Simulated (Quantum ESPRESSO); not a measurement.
## ScF3 (Pm-3m): phonons against volume

Aim: how the vibrations of ScF3 shift with volume, and the expansion that follows.

Experimental results on record:
- volume expansion coefficient -24 1e-6/K near room temperature (given in “Descriptors for thermal expansion in solids”, 2017, arXiv:1701.03966)

Method: DFT LDA, scalar-relativistic, plane waves, GBRV ultrasoft pseudopotentials, in Quantum ESPRESSO 7.5.

**What experiment says.**

For ScF3, cubic ReO3-type (undoped powder), “Negative thermal expansion and local lattice distortion in the (Sc1-xTix)F3 and related solid solutions” (2016, arxiv:1612.02755) gives, by synchrotron X-ray powder diffraction, structure refinement: lattice constant a (cubic lattice parameter a) 4.0115 ± 0.0001 Å [room-temperature value].

## Step 1: The starting structure

The structure is cubic, space group Pm-3m (No. 221). The conventional cell has a = 4.012 Å, b = 4.012 Å, c = 4.012 Å, α = 90.00°, β = 90.00°, γ = 90.00°. Sc has 6 F at 2.01 Å nearest. Nearest to F lie 2 Sc at 2.01 Å. Farther neighbours and most contacts between anions are not listed.

Coordinates:

```cif
data_structure
_symmetry_space_group_name_H-M 'P 1'
_symmetry_Int_Tables_number 1
_cell_length_a 4.0125
_cell_length_b 4.0125
_cell_length_c 4.0125
_cell_angle_alpha 90.000
_cell_angle_beta 90.000
_cell_angle_gamma 90.000
_cell_volume 64.60
loop_
_atom_site_label
_atom_site_type_symbol
_atom_site_fract_x
_atom_site_fract_y
_atom_site_fract_z
_atom_site_occupancy
Sc1 Sc 0.00000 0.00000 0.00000 1
F2 F 0.50000 0.00000 0.00000 1
F3 F 0.00000 0.50000 0.00000 1
F4 F 0.00000 0.00000 0.50000 1
```

## Step 2: A first coarse run

Before spending time, one coarse run tells the gap and the pressure of the starting cell.

The input, probe.in:

```
&control
   calculation = 'scf'
   prefix = 'x'
   outdir = './tmp'
   pseudo_dir = './pseudo'
   tprnfor = .true.
   tstress = .true.
   verbosity = 'high'
/
&system
   ibrav = 0
   nat = 4
   ntyp = 2
   ecutwfc = 45.0
   ecutrho = 270.0
   occupations = 'smearing'
   smearing = 'gaussian'
   degauss = 0.01
/
&electrons
   conv_thr = 1.0d-07
   mixing_beta = 0.7
   electron_maxstep = 100
/
ATOMIC_SPECIES
 Sc     44.9559  Sc.upf
 F      18.9984  F.upf
CELL_PARAMETERS angstrom
     4.012450000    0.000000000    0.000000000
     0.000000000    4.012450000    0.000000000
     0.000000000    0.000000000    4.012450000
ATOMIC_POSITIONS crystal
 Sc     0.000000000   0.000000000   0.000000000
 F      0.500000000   0.000000000   0.000000000
 F      0.000000000   0.500000000   0.000000000
 F      0.000000000   0.000000000   0.500000000
K_POINTS automatic
 4 4 4 0 0 0
```

Run with:

```console
$ OMP_NUM_THREADS=1 mpirun -n 8 pw.x -nk 8 -in probe.in > probe.out
```

Log:

```text
Program PWSCF v.7.5

     This program is part of the open-source Quantum ESPRESSO suite
     for quantum simulation of materials; please cite
         "P. Giannozzi et al., J. Phys.:Condens. Matter 21 395502 (2009);
         "P. Giannozzi et al., J. Phys.:Condens. Matter 29 465901 (2017);
         "P. Giannozzi et al., J. Chem. Phys. 152 154105 (2020);
     in publications or presentations arising from this work. More details at

     Message from routine setup:
     using ibrav=0 with symmetry is DISCOURAGED, use correct ibrav instead

     G-vector sticks info
     --------------------
     sticks:   dense  smooth     PW     G-vecs:    dense   smooth      PW
     Sum        1229     829    249                32675    17845    2969

     Using Slab Decomposition

     bravais-lattice index     =            0
     lattice parameter (alat)  =       7.5824  a.u.
     unit-cell volume          =     435.9388 (a.u.)^3
     number of atoms/cell      =            4
     number of atomic types    =            2
     number of electrons       =        32.00
     number of Kohn-Sham states=           20
     kinetic-energy cutoff     =      45.0000  Ry
     charge density cutoff     =     270.0000  Ry
     scf convergence threshold =      1.0E-07
     mixing beta               =       0.7000
     number of iterations used =            8  plain     mixing
     Exchange-correlation=  SLA  PZ   NOGX NOGC
                           (   1   1   0   0   0   0   0)

     celldm(1)=   7.582432  celldm(2)=   0.000000  celldm(3)=   0.000000
     celldm(4)=   0.000000  celldm(5)=   0.000000  celldm(6)=   0.000000

     crystal axes: (cart. coord. in units of alat)
               a(1) = (   1.000000   0.000000   0.000000 )
               a(2) = (   0.000000   1.000000   0.000000 )
               a(3) = (   0.000000   0.000000   1.000000 )

     reciprocal axes: (cart. coord. in units 2 pi/alat)
               b(1) = (  1.000000  0.000000  0.000000 )
               b(2) = (  0.000000  1.000000  0.000000 )
               b(3) = (  0.000000  0.000000  1.000000 )

     PseudoPot. # 1 for Sc read from file:
     ./pseudo/Sc.upf
     Pseudo is Ultrasoft + core correction, Zval = 11.0
     Using radial grid of  849 points,  6 beta functions with:
                l(1) =   0
                l(2) =   0
                l(3) =   1
                l(4) =   1
                l(5) =   2
                l(6) =   2
     Q(r) pseudized with  6 coefficients,  rinner =    1.200   1.200   1.200
                                                       1.200   1.200

     PseudoPot. # 2 for F  read from file:
     ./pseudo/F.upf
     Pseudo is Ultrasoft, Zval =  7.0
     Using radial grid of  799 points,  4 beta functions with:
                l(1) =   0
                l(2) =   0
                l(3) =   1
                l(4) =   1
     Q(r) pseudized with  8 coefficients,  rinner =    0.950   0.950   0.950

     atomic species   valence    mass     pseudopotential
     Sc               11.00    44.95590     Sc( 1.00)
     F                 7.00    18.99840     F ( 1.00)

     48 Sym. Ops., with inversion, found

                                    s                        frac. trans.

      isym =  1     identity

 cryst.   s( 1) = (     1          0          0      )
                  (     0          1          0      )
                  (     0          0          1      )

 cart.    s( 1) = (  1.0000000  0.0000000  0.0000000 )
                  (  0.0000000  1.0000000  0.0000000 )
                  (  0.0000000  0.0000000  1.0000000 )

      isym =  2     180 deg rotation - cart. axis [0,0,1]

 cryst.   s( 2) = (    -1          0          0      )
                  (     0         -1          0      )
                  (     0          0          1      )

 cart.    s( 2) = ( -1.0000000  0.0000000  0.0000000 )
                  (  0.0000000 -1.0000000  0.0000000 )
                  (  0.0000000  0.0000000  1.0000000 )

      isym =  3     180 deg rotation - cart. axis [0,1,0]

 cryst.   s( 3) = (    -1          0          0      )
                  (     0          1          0      )
                  (     0          0         -1      )

 cart.    s( 3) = ( -1.0000000  0.0000000  0.0000000 )
                  (  0.0000000  1.0000000  0.0000000 )
                  (  0.0000000  0.0000000 -1.0000000 )

      isym =  4     180 deg rotation - cart. axis [1,0,0]

 cryst.   s( 4) = (     1          0          0      )
                  (     0         -1          0      )
                  (     0          0         -1      )

 cart.    s( 4) = (  1.0000000  0.0000000  0.0000000 )
                  (  0.0000000 -1.0000000  0.0000000 )
                  (  0.0000000  0.0000000 -1.0000000 )

      isym =  5     180 deg rotation - cart. axis [1,1,0]

 cryst.   s( 5) = (     0          1          0      )
[...]
cart.    s( 5) = (  0.0000000  1.0000000  0.0000000 )
[...]
isym =  6     180 deg rotation - cart. axis [1,-1,0]

 cryst.   s( 6) = (     0         -1          0      )
[...]
cart.    s( 6) = (  0.0000000 -1.0000000  0.0000000 )
[...]
isym =  7      90 deg rotation - cart. axis [0,0,-1]

 cryst.   s( 7) = (     0         -1          0      )
[...]
cart.    s( 7) = (  0.0000000  1.0000000  0.0000000 )
[...]
isym =  8      90 deg rotation - cart. axis [0,0,1]

 cryst.   s( 8) = (     0          1          0      )
[...]
cart.    s( 8) = (  0.0000000 -1.0000000  0.0000000 )
[...]
isym =  9     180 deg rotation - cart. axis [1,0,1]

 cryst.   s( 9) = (     0          0          1      )
[...]
cart.    s( 9) = (  0.0000000  0.0000000  1.0000000 )
[...]
isym = 10     180 deg rotation - cart. axis [-1,0,1]

 cryst.   s(10) = (     0          0         -1      )
[...]
cart.    s(10) = (  0.0000000  0.0000000 -1.0000000 )
[...]
isym = 11      90 deg rotation - cart. axis [0,1,0]

 cryst.   s(11) = (     0          0         -1      )
[...]
cart.    s(11) = (  0.0000000  0.0000000  1.0000000 )
[...]
isym = 12      90 deg rotation - cart. axis [0,-1,0]

 cryst.   s(12) = (     0          0          1      )
[...]
cart.    s(12) = (  0.0000000  0.0000000 -1.0000000 )
[...]
isym = 13     180 deg rotation - cart. axis [0,1,1]

[...]
occupation numbers
     1.0000   1.0000   1.0000   1.0000   1.0000   1.0000   1.0000   1.0000
     1.0000   1.0000   1.0000   1.0000   1.0000   1.0000   1.0000   1.0000
     0.0000   0.0000   0.0000   0.0000

          k = 0.0000 0.2500 0.2500 (  2213 PWs)   bands (ev):

   -46.0087 -25.2105 -25.2075 -24.9760 -20.1408 -19.6953 -19.6213  -3.0054
    -2.9568  -2.2621  -2.2488  -1.5269  -1.4958  -1.4595  -1.4114  -1.0016
     6.0343   6.0595   6.4137   7.6924

     occupation numbers
     1.0000   1.0000   1.0000   1.0000   1.0000   1.0000   1.0000   1.0000
     1.0000   1.0000   1.0000   1.0000   1.0000   1.0000   1.0000   1.0000
     0.0000   0.0000   0.0000   0.0000

          k = 0.0000 0.2500-0.5000 (  2210 PWs)   bands (ev):

[...]
6.0661   6.5059   6.8202   7.8208

     occupation numbers
[...]
0.0000   0.0000   0.0000   0.0000

          k = 0.0000-0.5000-0.5000 (  2216 PWs)   bands (ev):

[...]
6.5248   6.5248   7.1727   8.0133

     occupation numbers
[...]
0.0000   0.0000   0.0000   0.0000

          k = 0.2500 0.2500 0.2500 (  2223 PWs)   bands (ev):

[...]
6.3996   6.4477   6.4477   8.7372

     occupation numbers
[...]
0.0000   0.0000   0.0000   0.0000

          k = 0.2500 0.2500-0.5000 (  2232 PWs)   bands (ev):

[...]
6.4500   6.8223   6.8549   8.7479

     occupation numbers
[...]
0.0000   0.0000   0.0000   0.0000

          k = 0.2500-0.5000-0.5000 (  2224 PWs)   bands (ev):

   -46.0010 -25.4061 -25.4061 -25.2011 -19.6603 -19.2216 -19.2216  -3.7569
    -3.6759  -2.9709  -2.8780  -2.5748  -2.5748  -0.9119  -0.9119  -0.6426
     6.8579   6.8579   7.1952   9.1244

     occupation numbers
     1.0000   1.0000   1.0000   1.0000   1.0000   1.0000   1.0000   1.0000
     1.0000   1.0000   1.0000   1.0000   1.0000   1.0000   1.0000   1.0000
     0.0000   0.0000   0.0000   0.0000

          k =-0.5000-0.5000-0.5000 (  2272 PWs)   bands (ev):

   -45.9984 -25.4032 -25.4032 -25.4032 -19.2190 -19.2190 -19.2190  -3.7866
    -3.6722  -3.6722  -2.9431  -2.9431  -2.9431  -0.6401  -0.6401  -0.6401
     7.2200   7.2200   7.2200  10.1538

     occupation numbers
     1.0000   1.0000   1.0000   1.0000   1.0000   1.0000   1.0000   1.0000
     1.0000   1.0000   1.0000   1.0000   1.0000   1.0000   1.0000   1.0000
     0.0000   0.0000   0.0000   0.0000

     the Fermi energy is     4.1533 ev

!    total energy              =    -240.66823196 Ry
     estimated scf accuracy    <       0.00000005 Ry
     smearing contrib. (-TS)   =      -0.00000000 Ry
     internal energy E=F+TS    =    -240.66823196 Ry

     The total energy is F=E-TS. E is the sum of the following terms:
     one-electron contribution =    -165.45097873 Ry
     hartree contribution      =      94.15736619 Ry
     xc contribution           =     -40.65894711 Ry
     ewald contribution        =    -128.71567231 Ry

     convergence has been achieved in   7 iterations

     Forces acting on atoms (cartesian axes, Ry/au):

     atom    1 type  1   force =     0.00000000    0.00000000    0.00000000
     atom    2 type  2   force =     0.00000000    0.00000000    0.00000000
     atom    3 type  2   force =     0.00000000    0.00000000    0.00000000
     atom    4 type  2   force =     0.00000000    0.00000000    0.00000000
     The non-local contrib.  to forces
     atom    1 type  1   force =     0.00000000    0.00000000    0.00000000
     atom    2 type  2   force =     0.00000000    0.00000000    0.00000000
     atom    3 type  2   force =     0.00000000    0.00000000    0.00000000
     atom    4 type  2   force =     0.00000000    0.00000000    0.00000000
     The ionic contribution  to forces
     atom    1 type  1   force =    -0.00000000   -0.00000000   -0.00000000
     atom    2 type  2   force =     0.00000000   -0.00000000   -0.00000000
     atom    3 type  2   force =    -0.00000000    0.00000000   -0.00000000
     atom    4 type  2   force =    -0.00000000   -0.00000000    0.00000000
     The local contribution  to forces
     atom    1 type  1   force =    -0.00000000    0.00000000    0.00000000
     atom    2 type  2   force =     0.00000000    0.00000000    0.00000000
     atom    3 type  2   force =    -0.00000000    0.00000000    0.00000000
     atom    4 type  2   force =    -0.00000000    0.00000000    0.00000000
     The core correction contribution to forces
[...]
The Hubbard contrib.    to forces
     atom    1 type  1   force =     0.00000000    0.00000000    0.00000000
     atom    2 type  2   force =     0.00000000    0.00000000    0.00000000
     atom    3 type  2   force =     0.00000000    0.00000000    0.00000000
     atom    4 type  2   force =     0.00000000    0.00000000    0.00000000
     The SCF correction term to forces
     atom    1 type  1   force =     0.00000000   -0.00000000    0.00000000
     atom    2 type  2   force =    -0.00000000    0.00000000    0.00000000
     atom    3 type  2   force =     0.00000000    0.00000000   -0.00000000
     atom    4 type  2   force =     0.00000000    0.00000000   -0.00000000

     Total force =     0.000000     Total SCF correction =     0.000000

     Computing stress (Cartesian axis) and pressure

          total   stress  (Ry/bohr**3)                   (kbar)     P=      -29.30
  -0.00019915   0.00000000   0.00000000          -29.30        0.00        0.00
   0.00000000  -0.00019915   0.00000000            0.00      -29.30        0.00
   0.00000000   0.00000000  -0.00019915            0.00        0.00      -29.30

     kinetic stress (kbar)  14682.82      0.00      0.00
                                0.00  14682.82      0.00
                                0.00      0.00  14682.82

     local   stress (kbar)  -9579.54      0.00     -0.00
                                0.00  -9579.54     -0.00
                               -0.00     -0.00  -9579.54

     nonloc. stress (kbar)   3023.26      0.00      0.00
                                0.00   3023.26      0.00
                                0.00      0.00   3023.26

     hartree stress (kbar)  10590.96     -0.00      0.00
                               -0.00  10590.96      0.00
                                0.00      0.00  10590.96

     exc-cor stress (kbar)  -3874.19      0.00      0.00
                                0.00  -3874.19      0.00
                                0.00      0.00  -3874.19

     corecor stress (kbar)   -394.47      0.00     -0.00
                                0.00   -394.47      0.00
                               -0.00      0.00   -394.47

     ewald   stress (kbar) -14478.13     -0.00      0.00
                               -0.00 -14478.13      0.00
                                0.00      0.00 -14478.13

     hubbard stress (kbar)      0.00      0.00      0.00
                                0.00      0.00      0.00
                                0.00      0.00      0.00

     DFT-D   stress (kbar)      0.00      0.00      0.00
[...]
XDM     stress (kbar)      0.00      0.00      0.00
[...]
dft-nl  stress (kbar)      0.00      0.00      0.00
                                0.00      0.00      0.00
                                0.00      0.00      0.00

     TS-vdW  stress (kbar)      0.00      0.00      0.00
                                0.00      0.00      0.00
                                0.00      0.00      0.00

     MDB     stress (kbar)      0.00      0.00      0.00
                                0.00      0.00      0.00
                                0.00      0.00      0.00

     3D-RISM stress (kbar)      0.00      0.00      0.00
                                0.00      0.00      0.00
                                0.00      0.00      0.00

     Writing all to output data dir ./tmp/x.save/ :
     XML data file, charge density, pseudopotentials, collected wavefunctions

   JOB DONE.
```

It took 4.2 s on 8 MPI ranks of Intel Xeon at 2.70GHz, shared host; 27 s of CPU time.

A gap read on the k-mesh alone can miss the band edges.

This step gave:

| Quantity | Value |
| --- | --- |
| volume per atom | 16.15 Å³ |
| pressure | -2.93 GPa |
| gap on the k-mesh | 6.207 eV |

The start is under -2.9 GPa at this level and looks like an insulator or semiconductor on this mesh.

(Continued in part 2 of 8.)

[Logs are printed without paths, hosts, clocks, repeated set-up lines and the standing remarks that a program may print on its own settings, such as how far it seeks lower states.]

[Hosts, paths, dates, database ids (printed as entryN), source tags and the programs' standing remarks are cut or masked in the printed files.]

[A step with changed settings may run another functional than the one named; its input shows which.]

[Pressures of single members of a volume series are the stress at the run's cutoff; with an incomplete basis they can lie off −dE/dV of the same runs, and they are not shown converged.]
